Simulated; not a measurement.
# SnSe2: convergence and level of theory in optics, part 2 of 2

How far do the settings move the optical read-outs of SnSe2?

DFT, PBE, plane-wave PAW, default files, scalar-relativistic, independent-particle optical response without local fields.

So far, electronic dielectric constant ε∞, mean over x, y and z (by symmetry where fewer were run): step 2 (spectrum) 11.5.

In doubt: masses and optical values from hybrid runs of this build are listed as unsure, which bears on optical spectra.

**6. Functional r2SCAN**

Against step 2, at the same geometry, the functional and the cutoff change.

One rung up from the GGA: a meta-GGA.

This step: DFT, r2SCAN, plane-wave PAW, default files, scalar-relativistic, independent-particle optical response without local fields.

Input file input.yaml:

```yaml
crystal:
  lattice:
    - [3.811, 0.0, 0.0]
    - [-1.9055, 3.3004228138, 0.0]
    - [0.0, 0.0, 6.136]
  atoms:
    - { symbol: Sn, position: [0.0, 0.0, 0.0] }
    - { symbol: Se, position: [0.6666666667, 0.3333333333, 0.751] }
    - { symbol: Se, position: [0.3333333333, 0.6666666667, 0.249] }
kpoints:
  mp_grid: { grid: [7, 7, 4] }
scf:
  occupations: { method: fixed }
hamiltonian:
  xc: r2scan
  pseudopotentials: { kind: paw }
output:
  optics:
    e_range: [0, 20]
    de: 0.05
    sigma: 0.1
    nscf_kmesh: { grid: [9, 9, 4] }
    bands: { spectra_wanted_up_to: 20 }
```

Total energies of two functionals don't compare. The cutoff isn't typed and follows the default for these files.

Launch:

```console
> dft run input.yaml --threads 4 --pin off --max-ram 8192MiB --backend cpu --events-out ev --progress --plain --runs-dir out
```

Run time: 32 s. Hardware: 4 threads of AMD EPYC 9R45, shared host; peak memory 1.4 GiB; 2.1 min of CPU time.

This step gave:

| Property | Result |
| --- | --- |
| electronic dielectric constant ε∞, mean over x, y and z (by symmetry where fewer were run) | 9.633 |
| absorption onset, first axis (α over 10⁴ cm⁻¹, or the direct gap if that lies higher) | 1.587 eV |
| main peak of Im epsilon, first axis | 4.247 eV |
| photocurrent from vertical transitions in a film 500 nm thick on a perfect mirror (two passes), AM1.5G, no front reflection, all carriers collected | 26.06 mA/cm² |
| least direct gap on the mesh | 1.537 eV |
| spectra valid up to | 30.84 eV |
| program's estimate of the k-sum error in Im epsilon | 0.07 % |
| electrons in the f-sum | 23.52 |

The Im ε, E ∥ x or y has structure finer than the step of the table below, so its rows give means over 0.5 eV, whole bins alone (the curve runs from 0 to 20 eV). Peaks (eV: height): base run 3.85: 19.1, 5.00: 17.4, 8.45: 5.70; functional r2SCAN 4.25: 16.8, 5.50: 16.5, 9.05: 5.24.

The runs together, line E ∥ x or y. Im ε, E ∥ x or y against photon energy; means over each step:

```csv
photon energy (eV),base run,functional r2SCAN
0.5,0,0
1.0,0.0342,0
1.5,2.27,0.360
2.0,5.24,2.36
2.5,6.88,4.92
3.0,7.09,5.27
3.5,16.4,8.01
4.0,17.6,15.0
4.5,15.5,13.9
5.0,16.1,14.6
5.5,11.0,15.2
6.0,8.60,10.5
6.5,5.58,8.10
7.0,4.14,5.28
7.5,2.69,4.07
8.0,3.46,2.63
8.5,5.04,3.16
9.0,3.48,4.69
9.5,2.73,3.49
10.0,2.10,2.79
10.5,1.75,2.14
11.0,1.55,1.74
11.5,1.28,1.59
12.0,1.04,1.35
12.5,0.973,1.11
13.0,0.932,0.971
13.5,0.906,0.925
14.0,0.813,0.935
14.5,0.612,0.849
15.0,0.471,0.702
15.5,0.414,0.534
16.0,0.382,0.453
16.5,0.309,0.395
17.0,0.296,0.365
17.5,0.294,0.306
18.0,0.265,0.294
18.5,0.246,0.288
19.0,0.209,0.257
19.5,0.183,0.244
```

ε∞ goes from 11.5 to 9.63, the least direct gap goes from 1.10 to 1.54 eV, the onset goes from 1.27 to 1.59 eV and the main peak goes from 3.87 to 4.25 eV, at about the same cost.

**7. Static response with local fields, r2SCAN**

A static field by perturbation theory: the induced potential is included, and the Born charges come with it.

This step: DFT, r2SCAN, plane-wave PAW, default files, scalar-relativistic, static field response by perturbation theory with local fields.

input.yaml: that of step 6 with these lines changed.

```diff
@@ -16,8 +16,2 @@
   pseudopotentials: { kind: paw }
-output:
-  optics:
-    e_range: [0, 20]
-    de: 0.05
-    sigma: 0.1
-    nscf_kmesh: { grid: [9, 9, 4] }
-    bands: { spectra_wanted_up_to: 20 }
+dielectric: {}
```

It took 1.7 min on 4 threads; peak memory 3.5 GiB; 6.7 min of CPU time.

Read-outs, printed or worked out from the files:

- electronic dielectric constant ε∞, mean over x, y and z (by symmetry where fewer were run): 8.837

ε∞ with local fields:

```
9.63 0.00 0.00
0.00 9.63 0.00
0.00 0.00 7.25
```

Diagonal elements. Born, by row:

```csv
atom,Z*xx (e),Z*yy (e),Z*zz (e)
Sn1,5.047,5.047,1.858
Se2,-2.524,-2.524,-0.929
Se3,-2.524,-2.524,-0.929
```

The principal values of the ε∞ with local fields are 7.25, 9.63 and 9.63.

**8. Runs side by side**

Missteps, static runs and runs along another axis are left out of this table.

Times are for 4 threads of AMD EPYC 9R45, shared host. Results by setting:

```
no.                                                        run  electronic dielectric constant ε∞, mean over x, y and z (by symmetry where fewer were run)  least direct gap on the mesh (eV)     time  memory (GiB)
  1                                                   spectrum                                                                                       11.51                              1.104     27 s           1.1
  2  base functional on a coarse mesh, 7×7×4 (k not converged)                                                                                       12.29                              1.102   0.95 s          0.41
  3                             hybrid HSE06 (k not converged)                                                                                       8.612                              1.926  5.7 min           1.6
  4                                             functional LDA                                                                                       12.65                             0.8788     27 s           1.2
  5                                          functional r2SCAN                                                                                       9.633                              1.537     32 s           1.4
```

**9. What came out**

* electronic dielectric constant ε∞, mean over x, y and z (by symmetry where fewer were run) (independent particles): 11.5
* absorption onset, first axis (α over 10⁴ cm⁻¹, or the direct gap if that lies higher): 1.27 eV
* main peak of Im epsilon, first axis: 3.87 eV
* centre of weight of the strongest loss peak in the window, first axis: 17.4 eV
* photocurrent from vertical transitions in a film 500 nm thick on a perfect mirror (two passes), AM1.5G, no front reflection, all carriers collected: 37.6 mA/cm²
* electronic dielectric constant ε∞, mean over x, y and z (by symmetry where fewer were run) (static response with local fields, r2SCAN): 8.84

**Reading.** ε∞ moves most in “hybrid HSE06, against base functional on a coarse mesh, 7×7×4” (-30 %), “functional r2SCAN” (-16 %) and “functional LDA” (+10 %). The absorption coefficient passes 10⁴ cm⁻¹ at 1.27 eV, in the infrared, so it absorbs across the visible. Across the runs of step 8 the electronic dielectric constant ε∞, mean over x, y and z (by symmetry where fewer were run) runs from 8.61 (hybrid HSE06 (k not converged)) to 12.7 (functional LDA), while the wall time spans a factor of 360. In the base spectrum excitons and phonon-assisted transitions are missing, and so are local fields; PBE gaps are as a rule too small, which pulls the onset down and ε∞ up. In the base run ε includes the program's bounded estimate of what the bands above those summed add. Spin-orbit coupling is left out although heavy atoms are present.

[Logs are printed without paths, hosts, clocks, repeated set-up lines and the standing remarks that a program may print on its own settings, such as how far it seeks lower states.]

[Hosts, paths, dates, database ids (printed as entryN), source tags and the programs' standing remarks are cut or masked in the printed files.]
